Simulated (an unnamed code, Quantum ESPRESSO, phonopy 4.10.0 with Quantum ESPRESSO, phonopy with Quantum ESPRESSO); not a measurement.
**CaS (Oldhamite): what a setting does to phonons from forces**

Which setting is enough for the force constants of CaS (Oldhamite)?

Main program and level: Quantum ESPRESSO 7.5; DFT PBE, scalar-relativistic, plane waves, PseudoDojo norm-conserving pseudopotentials (first level).

The database entry behind the starting cell differs from later determinations by our own check (0.1 to 0.3 % short, probably kX units), so it need not match the best structure at ambient conditions.

### 1. Starting point

The structure is cubic, space group Fm-3m (No. 225). The conventional cell has a = 5.686 Å, b = 5.686 Å, c = 5.686 Å, α = 90.00°, β = 90.00°, γ = 90.00°. Nearest to Ca lie 6 S at 2.84 Å. Nearest to S lie 6 Ca at 2.84 Å. Farther neighbours and most contacts between anions are not listed.

### 2. A probe with smearing

A cheap run with smearing and empty bands tells whether the crystal has a gap, which sets the smearing width and the k meshes later on.

This step: DFT PBE, scalar-relativistic, plane waves, PAW; PAW set soft_1 (unnamed code).

Input file input.yaml:

```yaml
crystal:
  lattice:
    - [-2.843, 0.0, 2.843]
    - [0.0, 2.843, 2.843]
    - [-2.843, 2.843, 0.0]
  atoms:
    - { symbol: Ca, position: [0.0, 0.0, 0.0] }
    - { symbol: S, position: [0.5, 0.5, 0.5] }
kpoints:
  mp_grid: { grid: [6, 6, 6] }
hamiltonian:
  xc: pbe
  pseudopotentials: { kind: paw, paw: { folder: soft_1 } }
scf:
  occupations: { method: gaussian, width: 0.1 }
output:
  forces: true
  stress: true
  eigenvalues: true
```

Started as:

```bash
$ dft run input.yaml --threads 2 --pin off --max-ram 5120MiB --backend cpu --events-out ev --progress --plain --runs-dir out
```

Numbers of over 12 decimals in the logs are rounded to 6 here.

The log of the run:

```text
Engine: dft, aarch64-unknown-linux-gnu
Pseudopotentials: kind: paw
Pseudopotential: Ca, paw, valence charge 10, recommended cutoff 420 eV (normal), soft_1/Ca.paw
Pseudopotential: S, paw, valence charge 6, recommended cutoff 420 eV (normal), soft_1/S.paw
Functional definition: PBE
  parameter kappa = 0.804
  parameter beta = 0.066725
  exchange = pbe_x(kappa = kappa, mu = beta*pi^2/3)
  correlation = pbe_c(beta = beta)
Crystal: 2 atoms, lattice volume = 45.958 Å³
Basis set: ecut = 420 eV, 893 PW (Γ), exchange–correlation on 54×54×54 points (8 copies of the dense FFT grid, shifted against one another)
Bands: 12, of which v1, the nominal top of the filled ones, is band 8 counted from 1 (7 counted from 0)
Symmetry: 48 space group operations
Space group: Fm-3m (ITA 225), of the structure as read, at distance tolerance 3.6e-5 Å
k-points: 16 of 216
Non-local potential: Ca, projectors of the file, l = 0: 3, l = 1: 2, l = 2: 2
[...]
E_aug_tail   = -0.000005  (compensation charges beyond the density's cutoff)
  E_ewald      = -955.134092
  E_smearing   = -0.000000  (= −TS)
  E_closure    = -0.000000  (closes the sum)
  Σ components = -2723.262099   (vs F -2723.262099, Δ=0.00e0)
--- Forces (eV/Å), atoms counted from 1 ---
  atom   1  Ca     0.00000000     0.00000000    -0.00000000
  atom   2  S     -0.00000000     0.00000000     0.00000000
  max |Σ_I F_I| component: 3.78e-30 eV/Å
--- Stress (GPa, compression-positive) ---
        0.796290      -0.000000      -0.000000
        0.000000       0.796290      -0.000000
        0.000000       0.000000       0.796290
  P = ⅓ Tr σ = 0.7963 GPa (7.963 kbar)
--- Band table (eV; the first three rows and the last of 16) ---
  k-point 0: bands = [... 4 lower, -5.3018, 6.0339, 6.0339, 6.0339, 10.1954, 10.1954, 10.1954, 10.2170]
  k-point 1: bands = [... 4 lower, -5.1149, 4.9880, 5.6648, 5.6648, 10.2108, 10.5855, 10.5855, 11.4424]
  k-point 2: bands = [... 4 lower, -4.7095, 3.5365, 5.1019, 5.1019, 10.5744, 11.5183, 11.5183, 12.7268]
  k-point 15: bands = [... 4 lower, -4.5869, 3.9666, 4.6238, 4.6470, 9.7036, 11.9419, 11.9483, 12.5720]
[key lines of the parts left out:]
SCF converged after 7 iterations
Free energy (F): -2723.262099 eV
Fermi energy:    7.208714 eV
```

It took 0.72 s on 2 threads of Arm Neoverse V1, shared host; peak memory 0.25 GiB; 0.95 s of CPU time.

Numbers from this step:

```yaml
pressure: 0.7963 GPa
gap_on_the_k_mesh: 2.350 eV
volume_per_atom: 22.98 Å³
```

A gap of 2.3 eV opens on this mesh, so the crystal is taken as an insulator; the start stands at 0.80 GPa.

### 3. Relaxing the cell, Quantum ESPRESSO PBE

A level has its own equilibrium cell, which is sought here. Plane waves with PseudoDojo NC potentials: the basis doesn't move with the atoms and converges with the cutoff.

This step: DFT PBE, scalar-relativistic, plane waves, PseudoDojo norm-conserving pseudopotentials (Quantum ESPRESSO 7.5).

Input file relax.py:

```python
import os
import numpy as np
from ase.io import read, write
from ase.calculators.espresso import Espresso, EspressoProfile
from ase.constraints import FixSymmetry
from ase.optimize import BFGS
from ase.filters import FrechetCellFilter

def calculator(label):
    return Espresso(profile=EspressoProfile(command='mpirun -n 2 pw.x -nk 2', pseudo_dir=os.path.abspath('pseudo')), directory=label,
                    pseudopotentials={'Ca': 'Ca.upf', 'S': 'S.upf'}, kpts=(8, 8, 8),
                    input_data=dict(ecutwfc=71.0, ecutrho=284.0, occupations='smearing', smearing='gaussian', degauss=0.002, conv_thr=1e-10,
                                    mixing_beta=0.7, electron_maxstep=200, tprnfor=True, tstress=True))

atoms = read('POSCAR')
atoms.set_constraint(FixSymmetry(atoms, symprec=1e-3))
atoms.calc = calculator('relax')
opt = BFGS(FrechetCellFilter(atoms), trajectory='relax.traj')
if not opt.run(fmax=0.002, steps=80):
    raise RuntimeError('relaxation not converged')
print('cell', atoms.cell.cellpar().round(4), 'volume per atom', round(atoms.get_volume() / len(atoms), 4))
```

Input file POSCAR:

```
Ca S 
 1.0000000000000000
    -2.8430000000000000    0.0000000000000000    2.8430000000000000
     0.0000000000000000    2.8430000000000000    2.8430000000000000
    -2.8430000000000000    2.8430000000000000    0.0000000000000000
 Ca  S  
   1   1
Direct
 -0.0000000000000000  0.0000000000000000 -0.0000000000000000
  0.5000000000000000  0.5000000000000000  0.5000000000000000
```

Started as:

```bash
$ python relax.py
```

The log of the run:

```text
[clock times left out]
Step          Energy          fmax
BFGS:    0    -1357.175750        0.105281
BFGS:    1    -1357.176185        0.086276
BFGS:    2    -1357.177086        0.000534
cell [ 4.0374  4.0374  4.0374 60.     60.     60.    ] volume per atom 23.268
```

The steps of the relaxation:

| step | energy less that of the first step (eV) | volume (Å³) |
| --- | --- | --- |
| 1 | 0.0000 | 45.96 |
| 2 | -0.0004 | 46.06 |
| 3 | -0.0013 | 46.54 |

| conventional cell, symmetrised | before | after | change |
| --- | --- | --- | --- |
| a (Å) | 5.686 | 5.710 | +0.4 % |
| b (Å) | 5.686 | 5.710 | +0.4 % |
| c (Å) | 5.686 | 5.710 | +0.4 % |
| volume (Å³/atom) | 22.98 | 23.27 | +1.3 % |

Final coordinates:

```
Ca S
1.0
    -2.85487    0.00000    2.85487
     0.00000    2.85487    2.85487
    -2.85487    2.85487    0.00000
Ca S
1 1
Direct
  0.00000 0.00000 0.00000
  0.50000 0.50000 0.50000
```

Numbers from this step:

```yaml
volume_per_atom: 23.27 Å³
```

The cutoff is raised for this step, since the stress converges more slowly than the forces and a low one would shrink the cell.

### 4. Forces on displaced atoms, k mesh 11×11×11

At the zone centre all cells move alike, so single atoms of the unit cell are moved, by 0.02 Å along the few directions that symmetry leaves unlike.

Input file forces.py:

```python
import os
import numpy as np
from ase.io import read, write
from ase.calculators.espresso import Espresso, EspressoProfile
from glob import glob

def calculator(label):
    return Espresso(profile=EspressoProfile(command='mpirun -n 2 pw.x -nk 2', pseudo_dir=os.path.abspath('pseudo')), directory=label,
                    pseudopotentials={'Ca': 'Ca.upf', 'S': 'S.upf'}, kpts=(11, 11, 11),
                    input_data=dict(ecutwfc=56.0, ecutrho=224.0, occupations='smearing', smearing='gaussian', degauss=0.002, conv_thr=1e-10,
                                    mixing_beta=0.7, electron_maxstep=200, tprnfor=True, tstress=False))

forces = []
for name in sorted(glob('POSCAR-*')):
    atoms = read(name, format='vasp')
    atoms.calc = calculator(name.replace('POSCAR', 'disp'))
    forces.append(atoms.get_forces())
    print(name, 'energy', round(atoms.get_potential_energy(), 6), 'eV  largest force', round(float(abs(forces[-1]).max()), 5), 'eV/A', flush=True)
np.save('forces.npy', np.array(forces))
```

Input file POSCAR:

```
Ca S 
 1.0000000000000000
    -2.8548681000000014    0.0000000000000000    2.8548681000000031
     0.0000000000000000    2.8548681000000027    2.8548681000000027
    -2.8548681000000014    2.8548681000000031    0.0000000000000000
 Ca  S  
   1   1
Direct
  0.0000000000000000  0.0000000000000000 -0.0000000000000000
  0.5000000000000000  0.4999999999999999  0.5000000000000000
```

Input file displace.py:

```python
import phonopy
from phonopy.interface.calculator import read_crystal_structure, write_supercells_with_displacements

cell, info = read_crystal_structure('POSCAR', interface_mode='vasp')
ph = phonopy.Phonopy(cell, supercell_matrix=[1, 1, 1], primitive_matrix='P')
ph.generate_displacements(distance=0.02)
write_supercells_with_displacements('vasp', ph.supercell, ph.supercells_with_displacements)
ph.save('phonopy_disp.yaml')
print(len(ph.supercells_with_displacements), 'displaced supercells of', len(ph.supercell), 'atoms')
```

Started as:

```bash
$ python displace.py
$ python forces.py
```

The log of the run:

```text
POSCAR-001 energy -1357.166252 eV  largest force 0.04285 eV/A
POSCAR-002 energy -1357.166252 eV  largest force 0.04287 eV/A
```

The largest force component is 0.043 eV/Å.

### 5. Force constants by phonopy, k mesh 11×11×11

Forces over shifts give the constants, symmetry fills in the rest, and the drift of the forces is removed so that the acoustic modes vanish at Γ.

Input file phonons.py:

```python
import numpy as np
import phonopy

ph = phonopy.load('phonopy_disp.yaml', produce_fc=False, is_nac=False)
f = np.load('forces.npy')
ph.forces = f - f.mean(axis=1, keepdims=True)
ph.produce_force_constants()
ph.symmetrize_force_constants()
ph.run_qpoints([[0, 0, 0]])
print('THz', np.round(ph.qpoints.frequencies[0], 3))
ph.set_irreps([0, 0, 0], degeneracy_tolerance=0.05)
ph.show_irreps()
```

Started as:

```bash
$ python phonons.py
```

The log of the run:

```text
THz [-0.     0.     0.     6.448  6.448  6.448]

-------------------------------
  Irreducible representations
-------------------------------
q-point: [0. 0. 0.]
Point group: m-3m
Point group at q-point: m-3m

Original rotation matrices:

     1         2         3         4         5         6
 --------  --------  --------  --------  --------  --------
  1  0  0  -1  0  0   1  1  1  -1 -1 -1   0  1  0   0 -1  0
  0  1  0   0 -1  0   0  0 -1   0  0  1   1  0  0  -1  0  0
  0  0  1   0  0 -1  -1  0  0   1  0  0  -1 -1 -1   1  1  1

     7         8         9        10        11        12
 --------  --------  --------  --------  --------  --------
  0  0 -1   0  0  1   0  0  1   0  0 -1  -1  0  0   1  0  0
  1  1  1  -1 -1 -1  -1 -1 -1   1  1  1   0 -1  0   0  1  0
  0 -1  0   0  1  0   1  0  0  -1  0  0   1  1  1  -1 -1 -1

    13        14        15        16        17        18
 --------  --------  --------  --------  --------  --------
 -1 -1 -1   1  1  1   0 -1  0   0  1  0   0  0  1   0  0 -1
  0  0  1   0  0 -1  -1  0  0   1  0  0   0  1  0   0 -1  0
  0  1  0   0 -1  0   0  0 -1   0  0  1  -1 -1 -1   1  1  1

    19        20        21        22        23        24
 --------  --------  --------  --------  --------  --------
 -1  0  0   1  0  0  -1 -1 -1   1  1  1   0 -1  0   0  1  0
  0  0 -1   0  0  1   1  0  0  -1  0  0   1  1  1  -1 -1 -1
  0 -1  0   0  1  0   0  0  1   0  0 -1  -1  0  0   1  0  0

    25        26        27        28        29        30
 --------  --------  --------  --------  --------  --------
  1  0  0  -1  0  0   1  1  1  -1 -1 -1   0  1  0   0 -1  0
 -1 -1 -1   1  1  1   0 -1  0   0  1  0   0  0  1   0  0 -1
  0  1  0   0 -1  0   0  0 -1   0  0  1   1  0  0  -1  0  0

    31        32        33        34        35        36
 --------  --------  --------  --------  --------  --------
  0  0 -1   0  0  1  -1 -1 -1   1  1  1   0 -1  0   0  1  0
[...]
37        38        39        40        41        42
 --------  --------  --------  --------  --------  --------
[...]
43        44        45        46        47        48
 --------  --------  --------  --------  --------  --------
[...]
Transformation matrix:

-0.500  0.000 -0.500
 0.000  0.500  0.500
 0.500  0.500  0.000

Rotation matrices after transformation matrix:

     E         i        C4        S4       C4^2       sgh
 --------  --------  --------  --------  --------  --------
[...]
C4        S4       C4^2       sgh       C2        sgd
 --------  --------  --------  --------  --------  --------
[...]
C4^2       sgh       C2        sgd       C3        S6
 --------  --------  --------  --------  --------  --------
[...]
C2        sgd       C3        S6        C4        S4
 --------  --------  --------  --------  --------  --------
[...]
C3        S6        C2        sgd       C3        S6
 --------  --------  --------  --------  --------  --------
[...]
C4        S4        C3        S6        C4        S4
 --------  --------  --------  --------  --------  --------
[...]
0  1  0   0 -1  0   0  0  1   0  0 -1   0  0  1   0  0 -1
  1  0  0  -1  0  0   1  0  0  -1  0  0   0 -1  0   0  1  0

    C3        S6        C2        sgd       C3        S6
 --------  --------  --------  --------  --------  --------
  0 -1  0   0  1  0  -1  0  0   1  0  0   0 -1  0   0  1  0
  0  0  1   0  0 -1   0  0  1   0  0 -1   0  0 -1   0  0  1
 -1  0  0   1  0  0   0  1  0   0 -1  0   1  0  0  -1  0  0

    C2        sgd       C3        S6        C4        S4
 --------  --------  --------  --------  --------  --------
 -1  0  0   1  0  0   0  1  0   0 -1  0   1  0  0  -1  0  0
  0  0 -1   0  0  1   0  0 -1   0  0  1   0  0 -1   0  0  1
  0 -1  0   0  1  0  -1  0  0   1  0  0   0  1  0   0 -1  0

Character table:

  1 (  -0.000): T1u
    ( 3,   0.0) ( 3, 180.0) ( 1,   0.0) ( 1, 180.0) ( 1, 180.0) ( 1,   0.0)
    ( 1,   0.0) ( 1, 180.0) ( 1, 180.0) ( 1,   0.0) ( 1, 180.0) ( 1,   0.0)
    ( 1, 180.0) ( 1,   0.0) ( 1, 180.0) ( 1,   0.0) ( 0,   0.0) ( 0,   0.0)
    ( 1, 180.0) ( 1,   0.0) ( 0,   0.0) ( 0,   0.0) ( 1,   0.0) ( 1, 180.0)
    ( 0,   0.0) ( 0,   0.0) ( 1, 180.0) ( 1,   0.0) ( 0,   0.0) ( 0,   0.0)
    ( 1,   0.0) ( 1, 180.0) ( 0,   0.0) ( 0,   0.0) ( 1,   0.0) ( 1, 180.0)
    ( 0,   0.0) ( 0,   0.0) ( 1, 180.0) ( 1,   0.0) ( 0,   0.0) ( 0,   0.0)
    ( 1, 180.0) ( 1,   0.0) ( 0,   0.0) ( 0,   0.0) ( 1,   0.0) ( 1, 180.0)

  4 (   6.448): T1u
    ( 3,   0.0) ( 3, 180.0) ( 1,   0.0) ( 1, 180.0) ( 1, 180.0) ( 1,   0.0)
    ( 1,   0.0) ( 1, 180.0) ( 1, 180.0) ( 1,   0.0) ( 1, 180.0) ( 1,   0.0)
    ( 1, 180.0) ( 1,   0.0) ( 1, 180.0) ( 1,   0.0) ( 0,   0.0) ( 0,   0.0)
    ( 1, 180.0) ( 1,   0.0) ( 0,   0.0) ( 0,   0.0) ( 1,   0.0) ( 1, 180.0)
    ( 0,   0.0) ( 0,   0.0) ( 1, 180.0) ( 1,   0.0) ( 0,   0.0) ( 0,   0.0)
    ( 1,   0.0) ( 1, 180.0) ( 0,   0.0) ( 0,   0.0) ( 1,   0.0) ( 1, 180.0)
    ( 0,   0.0) ( 0,   0.0) ( 1, 180.0) ( 1,   0.0) ( 0,   0.0) ( 0,   0.0)
    ( 1, 180.0) ( 1,   0.0) ( 0,   0.0) ( 0,   0.0) ( 1,   0.0) ( 1, 180.0)
```

Numbers from this step:

- highest optical zone-centre mode (no LO-TO term): 215.1 cm⁻¹
- lowest optical zone-centre mode: 215.1 cm⁻¹

No LO-TO term; unit eigenvectors of the mass-weighted matrix. The modes at Γ (shares of kinetic energy by element, %):

| mode | frequency (cm⁻¹) | symmetry | Ca % | S % |
| --- | --- | --- | --- | --- |
| 1 | 0.0 | T1u | 56 | 44 |
| 2 | 0.0 | T1u | 56 | 44 |
| 3 | 0.0 | T1u | 56 | 44 |
| 4 | 215.1 | T1u | 44 | 56 |
| 5 | 215.1 | T1u | 44 | 56 |
| 6 | 215.1 | T1u | 44 | 56 |

Displacements in mode 4 (215.1 cm⁻¹), the largest set to 1:
```
Ca1  0.00  0.00 -0.80
S2   0.00  0.00  1.00
```

The lowest optical mode at Γ lies at 215 cm⁻¹.

### 6. Displaced cells, k mesh 3×3×3

Forces are sums over the zone, so the k mesh is scanned at a fixed cell.

forces.py: that of step 4 with these lines changed.

```diff
@@ -8,3 +8,3 @@
     return Espresso(profile=EspressoProfile(command='mpirun -n 2 pw.x -nk 2', pseudo_dir=os.path.abspath('pseudo')), directory=label,
-                    pseudopotentials={'Ca': 'Ca.upf', 'S': 'S.upf'}, kpts=(11, 11, 11),
+                    pseudopotentials={'Ca': 'Ca.upf', 'S': 'S.upf'}, kpts=(3, 3, 3),
                     input_data=dict(ecutwfc=56.0, ecutrho=224.0, occupations='smearing', smearing='gaussian', degauss=0.002, conv_thr=1e-10,
```

POSCAR is that of step 4.

displace.py is that of step 4.

Started as:

```bash
$ python displace.py
$ python forces.py
```

The log of the run:

```text
POSCAR-001 energy -1357.101783 eV  largest force 0.0364 eV/A
POSCAR-002 energy -1357.101783 eV  largest force 0.03642 eV/A
```

The largest force component is 0.036 eV/Å.

### 7. Force constants by phonopy, k mesh 3×3×3

phonons.py is that of step 5.

Started as:

```bash
$ python phonons.py
```

The log of the run:

```text
THz [0.    0.    0.    5.943 5.943 5.943]

-------------------------------
  Irreducible representations
-------------------------------
q-point: [0. 0. 0.]
Point group: m-3m
Point group at q-point: m-3m

Original rotation matrices:

     1         2         3         4         5         6
 --------  --------  --------  --------  --------  --------
  1  0  0  -1  0  0   1  1  1  -1 -1 -1   0  1  0   0 -1  0
  0  1  0   0 -1  0   0  0 -1   0  0  1   1  0  0  -1  0  0
  0  0  1   0  0 -1  -1  0  0   1  0  0  -1 -1 -1   1  1  1

     7         8         9        10        11        12
 --------  --------  --------  --------  --------  --------
[...]
13        14        15        16        17        18
 --------  --------  --------  --------  --------  --------
[...]
37        38        39        40        41        42
[...]
43        44        45        46        47        48
[...]
Transformation matrix:

-0.500  0.000 -0.500
 0.000  0.500  0.500
 0.500  0.500  0.000

Rotation matrices after transformation matrix:

[...]
C4        S4       C4^2       sgh       C2        sgd
[...]
C4^2       sgh       C2        sgd       C3        S6
[...]
C2        sgd       C3        S6        C4        S4
[...]
C3        S6        C2        sgd       C3        S6
[...]
C4        S4        C3        S6        C4        S4
[...]
C3        S6        C2        sgd       C3        S6
 --------  --------  --------  --------  --------  --------
[...]
C2        sgd       C3        S6        C4        S4
 --------  --------  --------  --------  --------  --------
[...]
0  0 -1   0  0  1   0  0 -1   0  0  1   0  0 -1   0  0  1
  0 -1  0   0  1  0  -1  0  0   1  0  0   0  1  0   0 -1  0

Character table:

  1 (  -0.000): T1u
    ( 3,   0.0) ( 3, 180.0) ( 1,   0.0) ( 1, 180.0) ( 1, 180.0) ( 1,   0.0)
    ( 1,   0.0) ( 1, 180.0) ( 1, 180.0) ( 1,   0.0) ( 1, 180.0) ( 1,   0.0)
    ( 1, 180.0) ( 1,   0.0) ( 1, 180.0) ( 1,   0.0) ( 0,   0.0) ( 0,   0.0)
[...]
4 (   5.943): T1u
[...]
( 0,   0.0) ( 0,   0.0) ( 1, 180.0) ( 1,   0.0) ( 0,   0.0) ( 0,   0.0)
    ( 1, 180.0) ( 1,   0.0) ( 0,   0.0) ( 0,   0.0) ( 1,   0.0) ( 1, 180.0)
```

The highest optical mode goes from 215 cm⁻¹ in the first run to 198 cm⁻¹ in the same cell.

### 8. Side by side: Quantum ESPRESSO PBE PseudoDojo 56 (own cell), k 11x11x11 and Quantum ESPRESSO PBE PseudoDojo 56, k 3x3x3

Both runs label their modes, so like is set beside like.

Worked out from the results:

* root-mean-square difference: 16.84 cm⁻¹
* largest difference: 16.84 cm⁻¹

Optical modes, paired by symmetry label. Frequencies side by side, by row:

| q (reciprocal lattice) | mode | Quantum ESPRESSO PBE PseudoDojo 56 (own cell), k 11x11x11 (cm⁻¹) | Quantum ESPRESSO PBE PseudoDojo 56, k 3x3x3 (cm⁻¹) |
| --- | --- | --- | --- |
| 0 0 0 | 4 | 215.1 | 198.2 |
| 0 0 0 | 5 | 215.1 | 198.2 |
| 0 0 0 | 6 | 215.1 | 198.2 |

The largest difference on the solved modes is 16.8 cm⁻¹, 7.8 % of the first level's highest frequency, on a mode that goes from 215 to 198 cm⁻¹.

### 9. Displaced cells, k mesh 4×4×4

forces.py: that of step 6 with these lines changed.

```diff
@@ -8,3 +8,3 @@
     return Espresso(profile=EspressoProfile(command='mpirun -n 2 pw.x -nk 2', pseudo_dir=os.path.abspath('pseudo')), directory=label,
-                    pseudopotentials={'Ca': 'Ca.upf', 'S': 'S.upf'}, kpts=(3, 3, 3),
+                    pseudopotentials={'Ca': 'Ca.upf', 'S': 'S.upf'}, kpts=(4, 4, 4),
                     input_data=dict(ecutwfc=56.0, ecutrho=224.0, occupations='smearing', smearing='gaussian', degauss=0.002, conv_thr=1e-10,
```

POSCAR is that of step 6.

displace.py is that of step 6.

Started as:

```bash
$ python displace.py
$ python forces.py
```

The log of the run:

```text
POSCAR-001 energy -1357.155243 eV  largest force 0.04137 eV/A
POSCAR-002 energy -1357.155242 eV  largest force 0.04138 eV/A
```

The largest force component is 0.041 eV/Å.

[end of part 1 of 2]

[Host names and launcher messages were left out of these logs when they were recorded.]

[Logs are printed without paths, hosts, clocks, repeated set-up lines and the standing remarks that a program may print on its own settings, such as how far it seeks lower states.]

[Hosts, paths, dates, database ids (printed as entryN), source tags and the programs' standing remarks are cut or masked in the printed files.]
